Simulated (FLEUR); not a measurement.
# Collinear magnetic orders of CeAgSb2 with FLEUR

Does CeAgSb2 prefer parallel or opposed moments?

Method: PBE with U = 6 eV on Ce f; all-electron FLAPW, Dirac cores, scalar-relativistic bands, in FLEUR MaX-R8.1.

This is a report of a sequence of runs, with most program output left out.

## 1. Starting point

Symmetry: P4/nmm, No. 129, tetragonal system. Conventional cell: a = 4.364 Å, b = 4.364 Å, c = 10.722 Å, α = 90.00°, β = 90.00°, γ = 90.00°. Nearest to Ce lie 8 Sb at 3.23 to 3.36 Å and 4 Ag at 3.56 Å. Nearest to Ag lie 4 Sb at 2.87 Å and 4 Ag at 3.09 Å and 4 Ce at 3.56 Å. Nearest to Sb lie 4 Sb at 3.09 Å and 4 Ce at 3.36 Å. Nearest to Sb lie 4 Ag at 2.87 Å and 4 Ce at 3.23 Å. Farther neighbours are not listed.

Coordinates:

```cif
data_structure
_symmetry_space_group_name_H-M 'P4/nmm:1'
_symmetry_Int_Tables_number 129
_cell_length_a 4.3641
_cell_length_b 4.3641
_cell_length_c 10.7220
_cell_angle_alpha 90.000
_cell_angle_beta 90.000
_cell_angle_gamma 90.000
_cell_volume 204.20
loop_
_atom_site_label
_atom_site_type_symbol
_atom_site_symmetry_multiplicity
_atom_site_Wyckoff_symbol
_atom_site_fract_x
_atom_site_fract_y
_atom_site_fract_z
_atom_site_occupancy
Ce1 Ce 2 c 0.50000 0.00000 0.23788 1
Ag1 Ag 2 b 0.00000 0.00000 0.50000 1
Sb1 Sb 2 a 0.00000 0.00000 0.00000 1
Sb2 Sb 2 c 0.50000 0.00000 0.67363 1
```

## 2. Run 1 (ferro ++)

The parallel start comes first: it shows whether parallel moments hold. The U counters the self-interaction that shrinks the moments of a localised shell.

The file n_mmp_mat seeds the f occupations with whole cubic orbitals by Hund's first rule, so that the U acts from the first pass. inpgen writes inp.xml from crystal.txt; cutoffs, mixing, functional, smearing and local orbitals are then set in the file. The k list default-1 (kpts.xml, not shown) is a Γ-centred 8×8×4 mesh; where the ranks do not divide the number of points, some are split in two of half the weight.

Input file inp.xml:

```
<?xml version="1.0" encoding="UTF-8" standalone="no"?>
<fleurInput fleurInputVersion="0.39">
   <comment>
      CeAgSb2
   </comment>
   <calculationSetup>
      <cutoffs Kmax="3.6" Gmax="10.8" GmaxXC="10.8" numbands="0"/>
      <scfLoop itmax="120" minDistance="0.0001" maxIterBroyd="15" imix="Anderson" alpha="0.05" precondParam="0.0" spinf="2.0" sdNocoIR="T"/>
      <coreElectrons ctail="T" frcor="F" kcrel="0" coretail_lmax="0"/>
      <xcFunctional name="pbe" relativisticCorrections="F"/>
      <magnetism jspins="2"/>
      <soc l_soc="F" theta="0.0" phi="0.0" spav="F"/>
      <expertModes spex="0" secvar="F"/>
      <geometryOptimization l_f="F" forcealpha="1.0" forcemix="BFGS" epsdisp="0.00001" epsforce="0.00001"/>
      <ldaU l_linMix="F" mixParam="0.05" spinf="1.0"/>
   </calculationSetup>
   <cell>
      <bzIntegration valenceElectrons="118.0" mode="hist" fermiSmearingEnergy="0.00367493">
         <kPointListSelection listName="default-1"/>
         <xi:include xmlns:xi="http://www.w3.org/2001/XInclude" href="kpts.xml"> </xi:include>
      </bzIntegration>
      <xi:include xmlns:xi="http://www.w3.org/2001/XInclude" href="sym.xml"> </xi:include>
      <bulkLattice scale="1.0">
         <bravaisMatrix>
            <row-1>    8.2469537803668587     0.0000000000000000     0.0000000000000000</row-1>
            <row-2>    0.0000000000000000     8.2469537803668587     0.0000000000000000</row-2>
            <row-3>    0.0000000000000000     0.0000000000000000    20.2616435079611996</row-3>
         </bravaisMatrix>
      </bulkLattice>
   </cell>
   <atomSpecies>
      <species name="Cerium (Ce1.001" element="Ce" atomicNumber="58">
         <mtSphere radius="2.8" gridPoints="925" logIncrement="0.014"/>
         <atomicCutoffs lmax="10" lnonsphr="8"/>
         <electronConfig flipSpins="F">
            <coreConfig>(1s1/2) (2s1/2) (2p1/2) (2p3/2) (3s1/2) (3p1/2) (3p3/2) (4s1/2) (3d3/2) (3d5/2) (4p1/2) (4p3/2) (4d3/2) (4d5/2)</coreConfig>
            <valenceConfig>(5s1/2) (5p1/2) (5p3/2) (6s1/2) (5d3/2) (5d5/2) (4f5/2) (4f7/2)</valenceConfig>
            <stateOccupation state="(5d3/2)" spinUp="0.2" spinDown="0.2"/>
            <stateOccupation state="(5d5/2)" spinUp="0.3005" spinDown="0.2995"/>
            <stateOccupation state="(4f5/2)" spinUp="0.4285714285714" spinDown="0.0"/>
            <stateOccupation state="(4f7/2)" spinUp="0.5714285714286" spinDown="0.0"/>
         </electronConfig>
         <energyParameters s="6" p="6" d="5" f="4"/>
         <ldaU l="3" U="6.0" J="0.0" l_amf="F"/>
         <lo type="SCLO" l="0" n="5" eDeriv="0"/>
         <lo type="SCLO" l="1" n="5" eDeriv="0"/>
      </species>
      <species name="Silver (Ag)" element="Ag" atomicNumber="47">
         <mtSphere radius="2.64" gridPoints="873" logIncrement="0.015"/>
         <atomicCutoffs lmax="10" lnonsphr="8"/>
         <electronConfig flipSpins="F">
            <coreConfig>(1s1/2) (2s1/2) (2p1/2) (2p3/2) (3s1/2) (3p1/2) (3p3/2) (4s1/2) (3d3/2) (3d5/2)</coreConfig>
            <valenceConfig>(4p1/2) (4p3/2) (5s1/2) (4d3/2) (4d5/2)</valenceConfig>
            <stateOccupation state="(5s1/2)" spinUp="0.500000" spinDown="0.500000"/>
         </electronConfig>
         <energyParameters s="5" p="5" d="4" f="4"/>
         <lo type="SCLO" l="1" n="4" eDeriv="0"/>
      </species>
      <species name="Antimony (Sb)" element="Sb" atomicNumber="51">
         <mtSphere radius="2.64" gridPoints="873" logIncrement="0.015"/>
         <atomicCutoffs lmax="10" lnonsphr="8"/>
         <electronConfig flipSpins="F">
            <coreConfig>(1s1/2) (2s1/2) (2p1/2) (2p3/2) (3s1/2) (3p1/2) (3p3/2) (4s1/2) (3d3/2) (3d5/2) (4p1/2) (4p3/2)</coreConfig>
            <valenceConfig>(5s1/2) (4d3/2) (4d5/2) (5p1/2) (5p3/2)</valenceConfig>
            <stateOccupation state="(5p1/2)" spinUp="0.500000" spinDown="0.500000"/>
            <stateOccupation state="(5p3/2)" spinUp="1.000000" spinDown="1.000000"/>
         </electronConfig>
         <energyParameters s="5" p="5" d="5" f="4"/>
         <lo type="SCLO" l="2" n="4" eDeriv="0"/>
      </species>
   </atomSpecies>
   <atomGroups>
      <atomGroup species="Cerium (Ce1.001">
         <relPos label="                   1">1.000/4.000 -1.000/4.000 .2378800000</relPos>
         <relPos label="                   2">-1.000/4.000 1.000/4.000 -.2378800000</relPos>
         <force calculate="T" relaxXYZ="TTT"/>
      </atomGroup>
      <atomGroup species="Silver (Ag)">
         <relPos label="                   3">-1.000/4.000 -1.000/4.000 1.000/2.000</relPos>
         <relPos label="                   4">1.000/4.000 1.000/4.000 1.000/2.000</relPos>
         <force calculate="T" relaxXYZ="TTT"/>
      </atomGroup>
      <atomGroup species="Antimony (Sb)">
         <relPos label="                   5">-1.000/4.000 -1.000/4.000 .0000000000</relPos>
         <relPos label="                   6">1.000/4.000 1.000/4.000 .0000000000</relPos>
         <force calculate="T" relaxXYZ="TTT"/>
      </atomGroup>
      <atomGroup species="Antimony (Sb)">
         <relPos label="                   7">1.000/4.000 -1.000/4.000 -.3263700000</relPos>
         <relPos label="                   8">-1.000/4.000 1.000/4.000 .3263700000</relPos>
         <force calculate="T" relaxXYZ="TTT"/>
      </atomGroup>
   </atomGroups>
   <output dos="F" band="F" slice="F">
      <bandDOS minEnergy="-.5*Htr" maxEnergy="0.5*Htr" sigma="0.015" storeEVData="T"/>
      <plotting iplot="0" polar="F">
         <plot TwoD="T" vec1="  1.0  0.0  0.0" vec2="  0.0  1.0  0.0" vec3="  0.0  0.0  1.0" zero="  0.0  0.0  0.0" file="plot"/>
      </plotting>
      <moessbauerParams electricFieldGradient="F" isomerShift="F" coreHyperfine="F" valenceHyperfine="F"/>
   </output>
</fleurInput>
```

Input file crystal.txt:

```
CeAgSb2
&input film=F cartesian=F /
4.36410000000  0.00000000000  0.00000000000
0.00000000000  4.36410000000  0.00000000000
0.00000000000  0.00000000000  10.72200000000
1.8897261246
1.0 1.0 1.0

8
58 0.50000000000  0.00000000000  0.23788000000 : 1.001
58 0.00000000000  0.50000000000  0.76212000000 : 1.001
47 0.00000000000  0.00000000000  0.50000000000
47 0.50000000000  0.50000000000  0.50000000000
51 0.00000000000  0.00000000000  0.00000000000
51 0.50000000000  0.50000000000  0.00000000000
51 0.50000000000  0.00000000000  0.67363000000
51 0.00000000000  0.50000000000  0.32637000000

&kpt div1=8 div2=8 div3=4 gamma=T /
```

Launch:

```console
$ OMP_NUM_THREADS=1 inpgen -f crystal.txt > inpgen.log  # inp.xml is then edited as shown
$ OMP_NUM_THREADS=1 mpirun -n 4 fleur_MPI > fleur.log
```

Wall time 7 min (4 MPI ranks of Arm Neoverse V1, shared host); peak memory 0.63 GiB.

Spin moment in the muffin-tin sphere by atom:

| atom | spin moment in the muffin-tin sphere (μB) |
| --- | --- |
| Ce1 | 1.01 |
| Ce2 | 1.01 |
| Ag3 | 0.00 |
| Ag4 | 0.00 |
| Sb5 | -0.01 |
| Sb6 | -0.01 |
| Sb7 | -0.01 |
| Sb8 | -0.01 |

Numbers from this step:

```yaml
free_energy: -1477580.3917 eV
program_s_band_gap_on_this_mesh_in_a_metal_only_a_level_spacing: 0.001977 eV
magnetization: 2.016 μB
final_state: ferromagnetic
```

After 20 cycles the largest moment stands at 1.01 μB.

## 3. Start 2: antiferro +-

Another pattern of signs weighs the neighbour shells otherwise.

Changes to inp.xml since step 2:

```diff
@@ -47,2 +47,18 @@
       </species>
+      <species name="Cerium (Ce-1.001" element="Ce" atomicNumber="58">
+         <mtSphere radius="2.8" gridPoints="925" logIncrement="0.014"/>
+         <atomicCutoffs lmax="10" lnonsphr="8"/>
+         <electronConfig flipSpins="F">
+            <coreConfig>(1s1/2) (2s1/2) (2p1/2) (2p3/2) (3s1/2) (3p1/2) (3p3/2) (4s1/2) (3d3/2) (3d5/2) (4p1/2) (4p3/2) (4d3/2) (4d5/2)</coreConfig>
+            <valenceConfig>(5s1/2) (5p1/2) (5p3/2) (6s1/2) (5d3/2) (5d5/2) (4f5/2) (4f7/2)</valenceConfig>
+            <stateOccupation state="(5d3/2)" spinUp="0.2" spinDown="0.2"/>
+            <stateOccupation state="(5d5/2)" spinUp="0.2995" spinDown="0.3005"/>
+            <stateOccupation state="(4f5/2)" spinUp="0.0" spinDown="0.4285714285714"/>
+            <stateOccupation state="(4f7/2)" spinUp="0.0" spinDown="0.5714285714286"/>
+         </electronConfig>
+         <energyParameters s="6" p="6" d="5" f="4"/>
+         <ldaU l="3" U="6.0" J="0.0" l_amf="F"/>
+         <lo type="SCLO" l="0" n="5" eDeriv="0"/>
+         <lo type="SCLO" l="1" n="5" eDeriv="0"/>
+      </species>
       <species name="Silver (Ag)" element="Ag" atomicNumber="47">
@@ -73,4 +89,7 @@
       <atomGroup species="Cerium (Ce1.001">
-         <relPos label="                   1">1.000/4.000 -1.000/4.000 .2378800000</relPos>
-         <relPos label="                   2">-1.000/4.000 1.000/4.000 -.2378800000</relPos>
+         <relPos label="                   1">1.000/2.000 .0000000000 .2378800000</relPos>
+         <force calculate="T" relaxXYZ="TTT"/>
+      </atomGroup>
+      <atomGroup species="Cerium (Ce-1.001">
+         <relPos label="                   2">.0000000000 1.000/2.000 -.2378800000</relPos>
          <force calculate="T" relaxXYZ="TTT"/>
@@ -78,4 +97,4 @@
       <atomGroup species="Silver (Ag)">
-         <relPos label="                   3">-1.000/4.000 -1.000/4.000 1.000/2.000</relPos>
-         <relPos label="                   4">1.000/4.000 1.000/4.000 1.000/2.000</relPos>
+         <relPos label="                   3">.0000000000 .0000000000 1.000/2.000</relPos>
+         <relPos label="                   4">1.000/2.000 1.000/2.000 1.000/2.000</relPos>
          <force calculate="T" relaxXYZ="TTT"/>
@@ -83,4 +102,4 @@
       <atomGroup species="Antimony (Sb)">
-         <relPos label="                   5">-1.000/4.000 -1.000/4.000 .0000000000</relPos>
-         <relPos label="                   6">1.000/4.000 1.000/4.000 .0000000000</relPos>
+         <relPos label="                   5">.0000000000 .0000000000 .0000000000</relPos>
+         <relPos label="                   6">1.000/2.000 1.000/2.000 .0000000000</relPos>
          <force calculate="T" relaxXYZ="TTT"/>
@@ -88,4 +107,7 @@
       <atomGroup species="Antimony (Sb)">
-         <relPos label="                   7">1.000/4.000 -1.000/4.000 -.3263700000</relPos>
-         <relPos label="                   8">-1.000/4.000 1.000/4.000 .3263700000</relPos>
+         <relPos label="                   7">1.000/2.000 .0000000000 -.3263700000</relPos>
+         <force calculate="T" relaxXYZ="TTT"/>
+      </atomGroup>
+      <atomGroup species="Antimony (Sb)">
+         <relPos label="                   8">.0000000000 1.000/2.000 .3263700000</relPos>
          <force calculate="T" relaxXYZ="TTT"/>
```

Changes to crystal.txt since step 2:

```diff
@@ -10,3 +10,3 @@
 58 0.50000000000  0.00000000000  0.23788000000 : 1.001
-58 0.00000000000  0.50000000000  0.76212000000 : 1.001
+58 0.00000000000  0.50000000000  0.76212000000 : -1.001
 47 0.00000000000  0.00000000000  0.50000000000
```

Elapsed: 18 min, on 4 MPI ranks; peak memory 0.89 GiB.

Spin moment in the muffin-tin sphere by atom:

```
atom  spin moment in the muffin-tin sphere (μB)
 Ce1                                       1.01
 Ce2                                      -1.01
 Ag3                                       0.00
 Ag4                                       0.00
 Sb5                                       0.00
 Sb6                                       0.00
 Sb7                                       0.01
 Sb8                                      -0.01
```

This step gave:

```yaml
free_energy: -1477580.3919 eV
program_s_band_gap_on_this_mesh_in_a_metal_only_a_level_spacing: 0.002374 eV
magnetization: 0 μB
final_state: antiferromagnetic
```

It lies 0.142 meV a seeded atom under the first start, and its largest moment is 1.01 μB against 1.01 μB.

## 4. Energies of the orders

Free energies are divided by the number of seeded atoms.

Orders:

| start | final state | typed order kept | energy over the lowest (meV a seeded atom) | largest sphere moment (μB) | net moment (μB a primitive cell) | mesh matched | CPU time (s) |
| --- | --- | --- | --- | --- | --- | --- | --- |
| ferro ++ | ferromagnetic | yes | 0.1417 | 1.005 | 2.016 | yes | 1685 |
| antiferro +- | antiferromagnetic | yes | 0 | 1.009 | 0 | yes | 4319 |

## 5. Spin–orbit coupling, moments along [001]

Spin–orbit coupling ties the spins to the lattice and lets orbital moments form.

A new self-consistent run of the start antiferro +-, with the moments along z. Here n_mmp_mat seeds f states of whole m by Hund's three rules.

Changes to inp.xml since step 2:

```diff
@@ -6,3 +6,3 @@
    <calculationSetup>
-      <cutoffs Kmax="3.6" Gmax="10.8" GmaxXC="10.8" numbands="0"/>
+      <cutoffs Kmax="3.6" Gmax="10.8" GmaxXC="10.8" numbands="278"/>
       <scfLoop itmax="120" minDistance="0.0001" maxIterBroyd="15" imix="Anderson" alpha="0.05" precondParam="0.0" spinf="2.0" sdNocoIR="T"/>
@@ -11,3 +11,3 @@
       <magnetism jspins="2"/>
-      <soc l_soc="F" theta="0.0" phi="0.0" spav="F"/>
+      <soc l_soc="T" theta="0.0" phi="0.0" spav="F"/>
       <expertModes spex="0" secvar="F"/>
@@ -47,2 +47,18 @@
       </species>
+      <species name="Cerium (Ce-1.001" element="Ce" atomicNumber="58">
+         <mtSphere radius="2.8" gridPoints="925" logIncrement="0.014"/>
+         <atomicCutoffs lmax="10" lnonsphr="8"/>
+         <electronConfig flipSpins="F">
+            <coreConfig>(1s1/2) (2s1/2) (2p1/2) (2p3/2) (3s1/2) (3p1/2) (3p3/2) (4s1/2) (3d3/2) (3d5/2) (4p1/2) (4p3/2) (4d3/2) (4d5/2)</coreConfig>
+            <valenceConfig>(5s1/2) (5p1/2) (5p3/2) (6s1/2) (5d3/2) (5d5/2) (4f5/2) (4f7/2)</valenceConfig>
+            <stateOccupation state="(5d3/2)" spinUp="0.2" spinDown="0.2"/>
+            <stateOccupation state="(5d5/2)" spinUp="0.2995" spinDown="0.3005"/>
+            <stateOccupation state="(4f5/2)" spinUp="0.0" spinDown="0.4285714285714"/>
+            <stateOccupation state="(4f7/2)" spinUp="0.0" spinDown="0.5714285714286"/>
+         </electronConfig>
+         <energyParameters s="6" p="6" d="5" f="4"/>
+         <ldaU l="3" U="6.0" J="0.0" l_amf="F"/>
+         <lo type="SCLO" l="0" n="5" eDeriv="0"/>
+         <lo type="SCLO" l="1" n="5" eDeriv="0"/>
+      </species>
       <species name="Silver (Ag)" element="Ag" atomicNumber="47">
@@ -73,4 +89,7 @@
       <atomGroup species="Cerium (Ce1.001">
-         <relPos label="                   1">1.000/4.000 -1.000/4.000 .2378800000</relPos>
-         <relPos label="                   2">-1.000/4.000 1.000/4.000 -.2378800000</relPos>
+         <relPos label="                   1">1.000/2.000 .0000000000 .2378800000</relPos>
+         <force calculate="T" relaxXYZ="TTT"/>
+      </atomGroup>
+      <atomGroup species="Cerium (Ce-1.001">
+         <relPos label="                   2">.0000000000 1.000/2.000 -.2378800000</relPos>
          <force calculate="T" relaxXYZ="TTT"/>
@@ -78,4 +97,4 @@
       <atomGroup species="Silver (Ag)">
-         <relPos label="                   3">-1.000/4.000 -1.000/4.000 1.000/2.000</relPos>
-         <relPos label="                   4">1.000/4.000 1.000/4.000 1.000/2.000</relPos>
+         <relPos label="                   3">.0000000000 .0000000000 1.000/2.000</relPos>
+         <relPos label="                   4">1.000/2.000 1.000/2.000 1.000/2.000</relPos>
          <force calculate="T" relaxXYZ="TTT"/>
@@ -83,4 +102,4 @@
       <atomGroup species="Antimony (Sb)">
-         <relPos label="                   5">-1.000/4.000 -1.000/4.000 .0000000000</relPos>
-         <relPos label="                   6">1.000/4.000 1.000/4.000 .0000000000</relPos>
+         <relPos label="                   5">.0000000000 .0000000000 .0000000000</relPos>
+         <relPos label="                   6">1.000/2.000 1.000/2.000 .0000000000</relPos>
          <force calculate="T" relaxXYZ="TTT"/>
@@ -88,4 +107,7 @@
       <atomGroup species="Antimony (Sb)">
-         <relPos label="                   7">1.000/4.000 -1.000/4.000 -.3263700000</relPos>
-         <relPos label="                   8">-1.000/4.000 1.000/4.000 .3263700000</relPos>
+         <relPos label="                   7">1.000/2.000 .0000000000 -.3263700000</relPos>
+         <force calculate="T" relaxXYZ="TTT"/>
+      </atomGroup>
+      <atomGroup species="Antimony (Sb)">
+         <relPos label="                   8">.0000000000 1.000/2.000 .3263700000</relPos>
          <force calculate="T" relaxXYZ="TTT"/>
```

Changes to crystal.txt since step 2:

```diff
@@ -10,3 +10,3 @@
 58 0.50000000000  0.00000000000  0.23788000000 : 1.001
-58 0.00000000000  0.50000000000  0.76212000000 : 1.001
+58 0.00000000000  0.50000000000  0.76212000000 : -1.001
 47 0.00000000000  0.00000000000  0.50000000000
@@ -18,2 +18,3 @@
 
+&soc 0.0000000 0.0000000 /
 &kpt div1=8 div2=8 div3=4 gamma=T /
```

The job ended after 83 min (4 MPI ranks; peak memory 2.5 GiB; 5.5 h of CPU time).

Spin moment in the muffin-tin sphere by atom:

```csv
atom,spin moment in the muffin-tin sphere (μB)
Ce1,1.00
Ce2,-1.00
Ag3,0.00
Ag4,0.00
Sb5,0.00
Sb6,0.00
Sb7,0.01
Sb8,-0.01
```

Numbers from this step:

- free energy: -1477580.4168 eV
- program's band gap on this mesh (in a metal only a level spacing): 1.10e-8 eV
- magnetization: 0 μB
- final state: antiferromagnetic
- orbital moment along the spin: -2.894 μB

Orbital moment in the sphere, along the spin axis by atom:

```csv
atom,"orbital moment in the sphere, along the spin axis (μB)"
Ce1,-2.89
Ce2,2.89
Ag3,0.00
Ag4,0.00
Sb5,0.00
Sb6,0.00
Sb7,0.00
Sb8,0.00
```

## 6. Results

```json
{"lowest state found": "antiferromagnetic (typed antiferro +-)", "largest site spin moment": "1.01 μB", "next finished state": "ferromagnetic, 0.142 meV a seeded atom higher", "orbital moment on the atom of largest spin, along its spin (spin–orbit run)": "-2.89 μB", "spin plus orbital moment": "Ce 1.89 μB"}
```

The lowest state found is antiferromagnetic, reached from the start antiferro +-, with moments up to 1.01 μB. The two lowest states lie so close that the mesh, the functional or spin–orbit coupling could swap them. The orbital moment is antiparallel to the spin, as Hund's third rule has it for a shell under half filled. The f shell was seeded by Hund's rules, so the run need not end in the lowest state; crystal-field states that mix several m can carry less. Only 2 starts were tried; other patterns of signs, canted and longer-period orders were not. Open f shells have many stationary orbital fillings, so the state need not be the lowest, and spin-only moments miss the orbital part.

[Logs and program files are shortened in this print: banners, set-up blocks, solver, clock and traceback lines can be left out without a mark of their own.]

[Logs are printed without paths, hosts, clocks, repeated set-up lines and the standing remarks that a program may print on its own settings, such as how far it seeks lower states.]

[Hosts, paths, dates, database ids (printed as entryN), source tags and the programs' standing remarks are cut or masked in the printed files.]

[Where a cell is said to come from a database of computed structures, the database is the Materials Project.]
